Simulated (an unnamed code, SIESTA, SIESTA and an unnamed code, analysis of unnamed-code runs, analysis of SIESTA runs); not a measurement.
## Levels of H_i (on a bond, by Br) in LiBr (Fm-3m), rung by rung (SIESTA and the unnamed code)

Question: at which Fermi levels does H_i (on a bond, by Br) in LiBr (Fm-3m) change its charge, and how much of the answer depends on the basis, the k-points and the program? The model is a cell of 54 host atoms with 1 H put in.

Main program and level: SIESTA and the unnamed code; SIESTA numerical-orbital DFT, PBEsol, DZP basis, PseudoDojo 0.4.1 potentials converted to PSML; charged supercells in a uniform background, point-charge correction with alignment at far sites.

Report form: the programs' logs are mostly left out.

## Step 1: Set-up

The cell holds 55 atoms: 27 Li, 27 Br and 1 H. Its edges and angles: a = 11.371 Å, b = 11.371 Å, c = 11.371 Å, α = 60.0°, β = 60.0°, γ = 60.0°. It derives from LiBr (space group Fm-3m). Nearest the centre at fractional (0.598, 0.402, 0.402): H55 at 0.00 Å, Li45 at 1.11 Å, Br28 at 1.57 Å, Br40 at 2.90 Å, Br44 at 2.90 Å, Br22 at 2.90 Å, Br26 at 2.90 Å, Li29 at 3.11 Å.

Structure file:

```xyz
55
Lattice="0.0019 8.0406 8.0406 8.0406 0.0019 8.0406 8.0406 8.0406 0.0019" Properties=species:S:1:pos:R:3 pbc="T T T"
Li    0.0000    0.0000    0.0000
Br    2.6805    2.6805    2.6805
Li    2.6802    2.6802    0.0006
Br    5.3608    5.3608    2.6812
Li    5.3604    5.3604    0.0013
Br    8.0410    8.0410    2.6818
Li    2.6802    0.0006    2.6802
Br    5.3608    2.6812    5.3608
Li    5.3604    2.6809    2.6809
Br    8.0410    5.3614    5.3614
Li    8.0406    5.3611    2.6815
Br   10.7212    8.0416    5.3620
Li    5.3604    0.0013    5.3604
Br    8.0410    2.6818    8.0410
Li    8.0406    2.6815    5.3611
Br   10.7212    5.3620    8.0416
Li   10.7209    5.3617    5.3617
Br   13.4014    8.0423    8.0423
Li    0.0006    2.6802    2.6802
Br    2.6812    5.3608    5.3608
Li    2.6809    5.3604    2.6809
Br    5.3614    8.0410    5.3614
Li    5.3611    8.0406    2.6815
Br    8.0416   10.7212    5.3620
Li    2.6809    2.6809    5.3604
Br    5.3614    5.3614    8.0410
Li    5.3611    5.3611    5.3611
Br    8.0416    8.0416    8.0416
Li    8.0413    8.0413    5.3617
Br   10.7218   10.7218    8.0423
Li    5.3611    2.6815    8.0406
Br    8.0416    5.3620   10.7212
Li    8.0413    5.3617    8.0413
Br   10.7218    8.0423   10.7218
Li   10.7215    8.0419    8.0419
Br   13.4020   10.7225   10.7225
Li    0.0013    5.3604    5.3604
Br    2.6818    8.0410    8.0410
Li    2.6815    8.0406    5.3611
Br    5.3620   10.7212    8.0416
Li    5.3617   10.7209    5.3617
Br    8.0423   13.4014    8.0423
Li    2.6815    5.3611    8.0406
Br    5.3620    8.0416   10.7212
Li    5.3617    8.0413    8.0413
Br    8.0423   10.7218   10.7218
Li    8.0419   10.7215    8.0419
Br   10.7225   13.4020   10.7225
Li    5.3617    5.3617   10.7209
Br    8.0423    8.0423   13.4014
Li    8.0419    8.0419   10.7215
Br   10.7225   10.7225   13.4020
Li   10.7221   10.7221   10.7221
Br   13.4027   13.4027   13.4027
H     6.4668    8.0414    8.0414
```

Known beforehand: the electronic dielectric constant, 3.56, and the static one, 12.63, computed on the host (DFPT, PBEsol (unnamed code)).

The cell's shortest repeat is 11.4 Å.

The primitive cell was relaxed at this level beforehand, to 38.49 Å³.

The defect-free supercell was relaxed beforehand, from displaced atoms: they ended at most 0.01 Å from the sites they started about, so the symmetric structure holds.

## Step 2: Band edges

Levels are counted from the valence top, which comes from the unit cell, dense mesh; the energy of the host comes from the defect-free supercell at the defects' own k-points, so that the host's part of the sampling error cancels.

Contents of host.fdf:

```
SystemName                      LiBr
SystemLabel                     host
NumberOfSpecies                 2
NumberOfAtoms                   2
%block ChemicalSpeciesLabel
  1    3 Li
  2   35 Br
%endblock ChemicalSpeciesLabel
LatticeConstant                 1.0 Ang
%block LatticeVectors
     0.000648000     2.680213000     2.680213000
     2.680213000     0.000648000     2.680213000
     2.680213000     2.680213000     0.000648000
%endblock LatticeVectors
AtomicCoordinatesFormat         Fractional
%block AtomicCoordinatesAndAtomicSpecies
     0.000000000     0.000000000     0.000000000  1
     0.500000000     0.500000000     0.500000000  2
%endblock AtomicCoordinatesAndAtomicSpecies
%block kgrid.MonkhorstPack
   10   0   0  0.00
    0  10   0  0.00
    0   0  10  0.00
%endblock kgrid.MonkhorstPack
XC.Functional                   GGA
XC.Authors                      PBEsol
PAO.BasisSize                   DZP
PAO.EnergyShift                 0.02 Ry
Mesh.Cutoff                     300 Ry
%block PAO.PolarizationScheme
  Li non-perturbative
%endblock PAO.PolarizationScheme
OccupationFunction              FD
ElectronicTemperature           0.01 eV
MaxSCFIterations                150
SCF.MustConverge                true
SCF.Mixer.Method                Pulay
SCF.Mixer.Weight                0.2
SCF.Mixer.History               10
SCF.DM.Tolerance                1.0e-4
SCF.H.Tolerance                 1.0e-3 eV
WriteForces                     true
Charge.Mulliken                 end
```

Run with:

```
OMP_NUM_THREADS=1 siesta host.fdf > host.out
```

The job ended after 6 s (1 MPI rank of Arm Neoverse V1, shared host; peak memory 0.18 GiB).

The gap at this level is 5.54 eV.

Test of the sampling: at one point at (¼, ¼, ¼) the host's energy lies 22 meV an atom above its value on the primitive cell's dense mesh, a warning that formation energies at this sampling may be off by tenths of an eV.

## Step 3: Relaxing each charge state

Each state starts from the atoms near the defect displaced at random, so that no symmetry of the ideal site is imposed. An odd electron count needs spin polarisation, and the total moment is held fixed to keep the state apart from its neighbours in spin. Charge 0 is shown in full.

Contents of defect.fdf:

```
SystemName                      Li27HBr27
SystemLabel                     defect
NumberOfSpecies                 3
NumberOfAtoms                   55
%block ChemicalSpeciesLabel
  1    3 Li
  2   35 Br
  3    1 H
%endblock ChemicalSpeciesLabel
LatticeConstant                 1.0 Ang
%block LatticeVectors
     0.001944000     8.040639000     8.040639000
     8.040639000     0.001944000     8.040639000
     8.040639000     8.040639000     0.001944000
%endblock LatticeVectors
AtomicCoordinatesFormat         Fractional
%block AtomicCoordinatesAndAtomicSpecies
     0.000000000     0.000000000     0.000000000  1
     0.166666667     0.166666667     0.166666667  2
     0.000000000     0.000000000     0.333333333  1
     0.166666667     0.166666667     0.500000000  2
     0.000000000     0.000000000     0.666666667  1
     0.166666667     0.166666667     0.833333333  2
     0.000000000     0.333333333     0.000000000  1
     0.166666667     0.500000000     0.166666667  2
    -0.004125038     0.332258978     0.334064740  1
     0.171799922     0.499129271     0.498983210  2
     0.000000000     0.333333333     0.666666667  1
     0.166666667     0.500000000     0.833333333  2
     0.000000000     0.666666667     0.000000000  1
     0.166666667     0.833333333     0.166666667  2
     0.000000000     0.666666667     0.333333333  1
     0.166666667     0.833333333     0.500000000  2
     0.000000000     0.666666667     0.666666667  1
     0.166666667     0.833333333     0.833333333  2
     0.333333333     0.000000000     0.000000000  1
     0.500000000     0.166666667     0.166666667  2
     0.333333333     0.000000000     0.333333333  1
     0.497534598     0.163782531     0.500443308  2
     0.333333333     0.000000000     0.666666667  1
     0.498563165     0.162532762     0.834704481  2
     0.333333333     0.333333333     0.000000000  1
     0.502043177     0.499916218     0.169721930  2
     0.337566222     0.330385651     0.335062069  1
     0.497025325     0.497894487     0.505040225  2
     0.337949958     0.331212509     0.663209601  1
     0.500000000     0.500000000     0.833333333  2
     0.333333333     0.666666667     0.000000000  1
     0.498991772     0.835115505     0.162145592  2
     0.331709781     0.664906617     0.331337231  1
     0.500000000     0.833333333     0.500000000  2
     0.330001795     0.665922088     0.665646841  1
     0.500000000     0.833333333     0.833333333  2
     0.666666667     0.000000000     0.000000000  1
     0.833980873     0.166322690     0.170878594  2
     0.666666667     0.000000000     0.333333333  1
     0.837234562     0.162351896     0.501750027  2
     0.668665504     0.003620942     0.662155508  1
     0.833333333     0.166666667     0.833333333  2
     0.666666667     0.333333333     0.000000000  1
     0.835491354     0.495850045     0.170384892  2
     0.666291757     0.334130730     0.328774381  1
     0.829752338     0.504745197     0.498262710  2
     0.662887778     0.336113802     0.664322717  1
     0.833333333     0.500000000     0.833333333  2
     0.664793618     0.666271829     0.005161559  1
     0.833333333     0.833333333     0.166666667  2
     0.664100479     0.664369858     0.333028367  1
     0.833333333     0.833333333     0.500000000  2
     0.666666667     0.666666667     0.666666667  1
     0.833333333     0.833333333     0.833333333  2
     0.600097860     0.399623300     0.398451865  3
%endblock AtomicCoordinatesAndAtomicSpecies
%block kgrid.MonkhorstPack
    1   0   0  0.25
    0   1   0  0.25
    0   0   1  0.25
%endblock kgrid.MonkhorstPack
XC.Functional                   GGA
XC.Authors                      PBEsol
PAO.BasisSize                   DZP
PAO.EnergyShift                 0.02 Ry
Mesh.Cutoff                     300 Ry
%block PAO.PolarizationScheme
  Li non-perturbative
%endblock PAO.PolarizationScheme
Spin                            polarized
%block DM.InitSpin
    28   0.200
    40   0.200
    44   0.200
    45   0.200
    55   0.200
%endblock DM.InitSpin
Spin.Fix                        true
Spin.Total                      1.0
OccupationFunction              FD
ElectronicTemperature           0.01 eV
MaxSCFIterations                150
SCF.MustConverge                true
SCF.Mixer.Method                Pulay
SCF.Mixer.Weight                0.1
SCF.Mixer.History               10
SCF.DM.Tolerance                3.0e-4
SCF.H.Tolerance                 3.0e-3 eV
WriteForces                     true
Charge.Mulliken                 end
SaveRho                         true
SaveElectrostaticPotential      true
Charge.Hirshfeld                end
Charge.Voronoi                  end
MD.TypeOfRun                    Broyden
MD.Steps                        90
MD.MaxForceTol                  0.04 eV/Ang
MD.MaxDispl                     0.15 Ang
WriteCoorStep                   true
AtomCoorFormatOut               Fractional
```

Run with:

```
OMP_NUM_THREADS=1 siesta defect.fdf > defect.out
```

Elapsed: 15 min, on 1 MPI rank; peak memory 0.67 GiB.

The steps and moves of this run count from the displaced start.

The steps of the relaxation:

```tsv
step	energy less that of the first step (eV)	largest force (eV/Å)
0	0.0000	8.9207
1	-1.3708	3.1742
2	-1.6897	1.9593
3	-2.0118	0.6770
4	-1.8623	1.1400
5	-2.1771	0.4876
6	-2.1870	0.4643
7	-2.2128	0.3823
8	-2.2338	0.1177
9	-2.2362	0.0587
10	-2.2395	0.0357
```

The atoms that moved most (Å):

```tsv
atom	dx	dy	dz	length
Li45	-0.467	0.015	-0.009	0.467
Br28	0.373	-0.025	0.030	0.375
Li35	0.229	0.029	0.025	0.232
Br38	-0.228	-0.038	-0.008	0.231
H55	0.105	0.049	0.018	0.117
Li1	-0.067	-0.006	-0.003	0.067
Br40	0.003	-0.055	0.000	0.056
Br32	0.021	0.048	-0.016	0.055
```

Neighbours of H55 at the end:

```tsv
atom	distance (Å)
Li45	1.660
Br28	1.916
Br40	2.884
Br44	2.903
Br22	2.936
Br26	2.952
Li47	3.039
Li51	3.052
Li29	3.094
```

Energies on the run's own zero. States near gap, by row:

```tsv
spin	k	band	energy (eV)	filled by count
up	0	132	-6.971	1
up	0	133	-6.94	1
up	0	134	-6.865	1
up	0	135	-6.829	1
up	0	136	-4.826	1
up	0	137	-1	0
up	0	138	-0.9423	0
up	0	139	-0.5425	0
up	0	140	-0.5397	0
down	0	131	-6.967	1
down	0	132	-6.965	1
down	0	133	-6.931	1
down	0	134	-6.854	1
down	0	135	-6.819	1
down	0	136	-3.222	0
down	0	137	-0.994	0
down	0	138	-0.9248	0
down	0	139	-0.5311	0
```

The states that were run, at one point at (¼, ¼, ¼), on 1 MPI rank of Arm Neoverse V1, shared host:

```tsv
charge	moment (μB)	outcome	structures computed	largest displacement of a host atom from its site (Å)	lowest empty less highest filled level (eV)	time
0	1	converged	11	0.49	1.60	15 min
+1	0	converged	22	0.55	3.31	17 min
−1	0	converged	48	0.91	2.95	34 min
```

Against the host's sites the lattice moves most at charge −1 (0.91 Å); the smallest move among the states is 0.49 Å.

## Step 4: Corrections and levels

A charged cell interacts with its images and the background. The point-charge term, screened by the static dielectric constant, takes that out, and the potential far from the defect is aligned with the host's. Chemical potentials: Br (solid Br2 (Cmce)), H (H2 molecule) and Li (bcc), run alike.

By state, in eV; the first energy still holds the atoms taken out or put in:

```tsv
charge	moment (μB)	energy over the host, electrons at the valence top	point-charge term	potential shift at far sites	its spread	correction
−1	0	-9.571	0.163	-0.091	0.068	0.254
0	1	-12.771	0.000	-	-	0.000
+1	0	-15.475	0.163	0.041	0.099	0.203
```

Potentials at atomic sites for charge −1, some of the atoms; distances and the model charge refer to the site on which the defect was built:

```tsv
atom	distance from that site (Å)	potential less the host's (eV)	point-charge model (eV)
Li45	1.441	0.971	0.471
Li47	2.707	0.146	0.113
Br38	3.916	-0.286	-0.001
Br32	4.042	-0.111	-0.005
Li7	4.704	-0.107	-0.030
Br16	5.141	0.096	-0.040
Li5	5.404	-0.080	-0.054
Li31	5.426	-0.101	-0.054
Li21	5.651	-0.104	-0.050
Br4	6.084	-0.100	-0.053
Li15	6.190	-0.134	-0.054
```

Over the charge states the far sites scatter by a standard deviation of up to 0.10 eV about the model once its mean shift is taken off, which is the uncertainty of the alignment.

Limit set by the element alone; other compounds of these elements are not counted. Chemical potentials from the elements' reference states: Br 0.00 eV, Li -4.16 eV, H 0.00 eV. Formation energy by charge state (Br-rich; gap 5.54 eV):

```tsv
charge	at valence top (eV)	at conduction bottom (eV)	correction included (eV)
+1	0.15	5.69	0.20
0	2.65	2.65	0.00
−1	6.11	0.57	0.25
```

```
Fermi level (eV)  lowest formation energy (eV)
            0.00                          0.15
            0.50                          0.66
            1.01                          1.16
            1.51                          1.66
            2.01                          2.17
            2.52                          2.65
            3.02                          2.65
            3.53                          2.58
            4.03                          2.08
            4.53                          1.57
            5.04                          1.07
            5.54                          0.57
```

Limit set by the element alone; other compounds of these elements are not counted. Chemical potentials from the elements' reference states: Li 0.00 eV, Br -4.16 eV, H 0.00 eV. Formation energy by charge state (Li-rich; gap 5.54 eV):

```tsv
charge	at valence top (eV)	at conduction bottom (eV)	correction included (eV)
+1	0.15	5.69	0.20
0	2.65	2.65	0.00
−1	6.11	0.57	0.25
```

| Fermi level (eV) | lowest formation energy (eV) |
| --- | --- |
| 0.00 | 0.15 |
| 0.50 | 0.66 |
| 1.01 | 1.16 |
| 1.51 | 1.66 |
| 2.01 | 2.17 |
| 2.52 | 2.65 |
| 3.02 | 2.65 |
| 3.53 | 2.58 |
| 4.03 | 2.08 |
| 4.53 | 1.57 |
| 5.04 | 1.07 |
| 5.54 | 0.57 |

So at this level: (+1/0) at 2.50 eV (2.70 without the correction) and (0/−1) at 3.45 eV (3.20 without the correction), in a gap of 5.54 eV.

(Part 1 of 2 ends here.)

[Logs are printed without paths, hosts, clocks, repeated set-up lines and the standing remarks that a program may print on its own settings, such as how far it seeks lower states.]

[Hosts, paths, dates, database ids (printed as entryN), source tags and the programs' standing remarks are cut or masked in the printed files.]

[For some hosts the program warned that the k-mesh of the response run may be too coarse for force constants and the static dielectric constant; such warnings are not shown here.]

[Charge tables in the logs are Mulliken or Hirshfeld populations, whose sizes and signs can differ; where basis functions stand at a vacancy, SIESTA counts their charge against the missing atom's valence.]

[In relaxation paths of CP2K, step 0 can be the structure after the first move, since the trajectory file begins there, and the last row can be the final structure solved once more.]
